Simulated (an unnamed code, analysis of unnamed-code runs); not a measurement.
# V_O (site 2) in Li3VO4 (Pmn2_1): configuration coordinates and capture (+1/0), part 3 of 3

Aim: the energy curves of two charge states of V_O (site 2) in Li3VO4 (Pmn2_1) along the line between their structures, and what follows for transitions and capture. Model: a cell of 64 host atoms with 1 O taken out, both states relaxed beforehand.

unnamed code; plane-wave PAW DFT, LDA; two charge states of a defect supercell on the line between their minima, with what follows for optical transitions and capture.

So far. Step 7 (The coupling): The largest couplings of the defect level to single states of the window: c2 (+1.16 eV) 0.044, v6 (-3.20 eV) 0.043, c3 (+1.21 eV) 0.027, c8 (+1.28 eV) 0.026, c6 (+1.25 eV) 0.025. Step 8 (Masses of the carriers): Second differences of the edge levels at 0.03 Å⁻¹, averaged as inverse masses over directions and degenerate bands, give 7.74 mₑ for electrons and 2.68 mₑ for holes (no spin–orbit coupling). They enter the Sommerfeld factor and the thermal velocity alone.

### Step 9. Capture of an electron, charge +1 to 0 (continued)

Level of this step: capture-carriers on LDA curves and coupling: multiphonon capture in one effective mode (unnamed code).

The same call with one choice changed, at 300 K:

```csv
change,C (cm³/s),ratio to the first
none,1.05e-08,1
curves fitted to degree 4,2.76e-08,2.6
a broadening of 0.1 phonon quanta (wrong on purpose),1.24e-08,1.2
a broadening of 0.5 phonon quanta,1.03e-08,0.98
no polar mode of the host,8.34e-27,7.9e-19
```

The fitted parabolas miss points or take in starred ones, and a rate that needs many phonons depends steeply on them.

### Step 10. Capture of a hole, charge 0 to +1

The curves, the energy released (the level) and the coupling give the rate of capture by emission of many phonons. The lines are broadened by 0.8 of the final state's quantum from a parabola through all points (the command fits its own curves, starred points included); the degeneracy counts equivalent final structures from the two point groups; the ions beyond the cell enter as one more mode, at the host's longitudinal optical energy from its linear-response run.

The input, cc1.hole.yaml:

```yaml
curves:
  runs:
    initial: [cc1.q0.lm1.run, cc1.q0.lm0.5.run, cc1.q0.l0.run, cc1.q0.l0.25.run, cc1.q0.l0.5.run, cc1.q0.l0.75.run, cc1.q0.l1.run, cc1.q0.l1.5.run, cc1.q0.l2.run]
    final: [cc1.qp1_M1.lm1.run, cc1.qp1_M1.lm0.5.run, cc1.qp1_M1.l0.run, cc1.qp1_M1.l0.25.run, cc1.qp1_M1.l0.5.run, cc1.qp1_M1.l0.75.run, cc1.qp1_M1.l1.run, cc1.qp1_M1.l1.5.run, cc1.qp1_M1.l2.run]
    polar_host:
      electronic_epsilon: 3.24
      static_epsilon: 6.85
      phonon_energy: "92.1 meV"
energy_released: "2.653 eV"
coupling: 0.00509
coupling_at: initial
degeneracy: 1
carrier:
  effective_mass: 2.683
  charge_ratio: 0
  epsilon: 6.85
temperatures: [150, 250, 300, 400, 600, 700]
broadening: "28.4 meV"
```

Launch:

```bash
$ dft capture-carriers cc1.hole.yaml
```

The program printed:

```text
initial          Q = 1.5745 u^1/2 Å, phonon energy 0.03219 eV, fitted to 0.02568 eV r.m.s.
final            Q = 0.0942 u^1/2 Å, phonon energy 0.03662 eV, fitted to 0.01766 eV r.m.s.
crossing         Q = 5.3349 u^1/2 Å, 1.7523 eV over the initial minimum, past the computed points
off the line     0.0000 u^1/2 Å at the most
[...]
volume           635.00 Å^3
   T (K)   rate (1/s)   Sommerfeld   C (cm^3/s)     σ (cm^2)
   150.0     6.7865e2     1.0000e0   4.3095e-19   8.5473e-26
   250.0     3.3233e3     1.0000e0   2.1103e-18   3.2421e-25
   300.0     8.2284e3     1.0000e0   5.2251e-18   7.3280e-25
   400.0     5.0851e4     1.0000e0   3.2291e-17   3.9219e-24
   600.0     1.2182e6     1.0000e0   7.7354e-16   7.6712e-23
   700.0     4.3931e6     1.0000e0   2.7896e-15   2.5612e-22
note: cc1.qp1_M1.lm1.run: stability_check_not_made
note: cc1.qp1_M1.lm0.5.run: stability_check_not_made
note: cc1.qp1_M1.l0.run: stability_check_not_made
note: cc1.qp1_M1.l0.25.run: stability_check_not_made
note: cc1.qp1_M1.l0.5.run: stability_check_not_made
note: cc1.qp1_M1.l0.75.run: stability_check_not_made
note: cc1.qp1_M1.l1.run: stability_check_not_made
note: cc1.qp1_M1.l1.5.run: stability_check_not_made
note: cc1.qp1_M1.l2.run: stability_check_not_made
```

Run time: 0.54 s. Hardware: 4 threads of Arm Neoverse V1, shared host.

The same call with one choice changed, at 300 K:

```csv
change,C (cm³/s),ratio to the first
none,5.23e-18,1
curves fitted to degree 4,9.39e-18,1.8
no polar mode of the host,1.87e-29,3.6e-12
a broadening of 1.2 phonon quanta,5.82e-18,1.1
the coupling taken at the final minimum (wrong on purpose),2.43e-17,4.7
```

The fitted parabolas miss points or take in starred ones, and a rate that needs many phonons depends steeply on them.

### Step 11. Summary of results

| Property | Result |
| --- | --- |
| level (plus 1/0) above the valence top | 2.65 eV |
| ΔQ | 1.77 amu½ Å |
| relaxation energy of charge plus 1 | 0.43 eV |
| relaxation energy of charge 0 | 0.35 eV |
| effective phonon of charge 0 | 31 meV |
| Huang–Rhys factor of charge 0 | 11.5 |
| vertical level, plus 1 to 0 | 3.35 eV above the valence top |
| vertical level, 0 to plus 1 | 1.86 eV above the valence top |
| coupling to the filled band states v2 v3 v4 | 0.0051 eV amu⁻½ Å⁻¹ |
| coupling to the empty band states c1 c2 c3 c4 c5 | 0.025 eV amu⁻½ Å⁻¹ |

What this shows: A change of charge +1/0 moves the atoms by ΔQ = 1.77 amu½ Å and the cell's lattice takes up 0.43 eV (charge +1) and 0.35 eV (charge 0). From the lower to the upper state's minimum the largest moves are about 0.40 Å, by Li20, 2.1 Å from the defect's centre. One parabola misses the points of the upper and lower curves by much, through anharmonicity or a point on another state, so phonon energy and S are rough. From the cell's curves alone, an electron falling from the conduction bottom emits at 1.10 eV, and lifting it back takes 1.88 eV. For 0 to +1, the corrected one-particle levels (2.97 and 0.73 eV) miss the vertical level from total energies (1.86 eV) by up to 1.12 eV; LDA's curvature in the occupation and the error of the finite-size corrections both go into that miss. With the corrections the emission is 0.75 eV, not 1.10: the difference comes from what the ions beyond the cell would take up later and the corrections and alignments at the two structures. The electron coefficient changes by a factor of 2.6 with curves fitted to degree 4, 0.98 with a broadening of 0.5 phonon quanta and 7.9e-19 with no polar mode of the host. The command's parabolas miss the computed points by half a phonon quantum or more, or take in starred points, so crossing and rate of the electron are rough. The mass of 7.7 mₑ puts the Sommerfeld factor outside its range, so the electron coefficient isn't taken as a result. The hole coefficient changes by a factor of 1.8 with curves fitted to degree 4, 3.6e-12 with no polar mode of the host and 1.1 with a broadening of 1.2 phonon quanta. The command's parabolas miss the computed points by half a phonon quantum or more, or take in starred points, so crossing and rate of the hole are rough. Capture of a hole releases 2.65 eV; the fitted curves cross only beyond the computed points (the host's polar mode, which takes up energy too, isn't in these curves), and C is 5.2e-18 cm³/s at 300 K: below radiative capture (about 1e-13 cm³/s). One coordinate stands for all modes. Where the curves cross high up or not at all, a rate falls steeply with the energy released, so the functional's gap error can move it by orders of magnitude. Ions beyond the cell can't answer the change of charge, so relaxation energies and S on the line, which come from uncorrected cell energies, are too small in ionic hosts, in small cells by a factor that can pass two. The runs told in this session's steps took 5.2 min of wall time together, on 4 threads. What this leaves open: sampling at the zone centre alone can move energies of charged and open-shell states by tenths of an eV or more in cells of this size; LDA makes the gap too small and tends to spread out bound carriers.

[Logs are printed without paths, hosts, clocks, repeated set-up lines and the standing remarks that a program may print on its own settings, such as how far it seeks lower states.]

[Hosts, paths, dates, database ids (printed as entryN), source tags and the programs' standing remarks are cut or masked in the printed files.]

[For some hosts the program warned that the k-mesh of the response run may be too coarse for force constants and the static dielectric constant; such warnings are not shown here.]
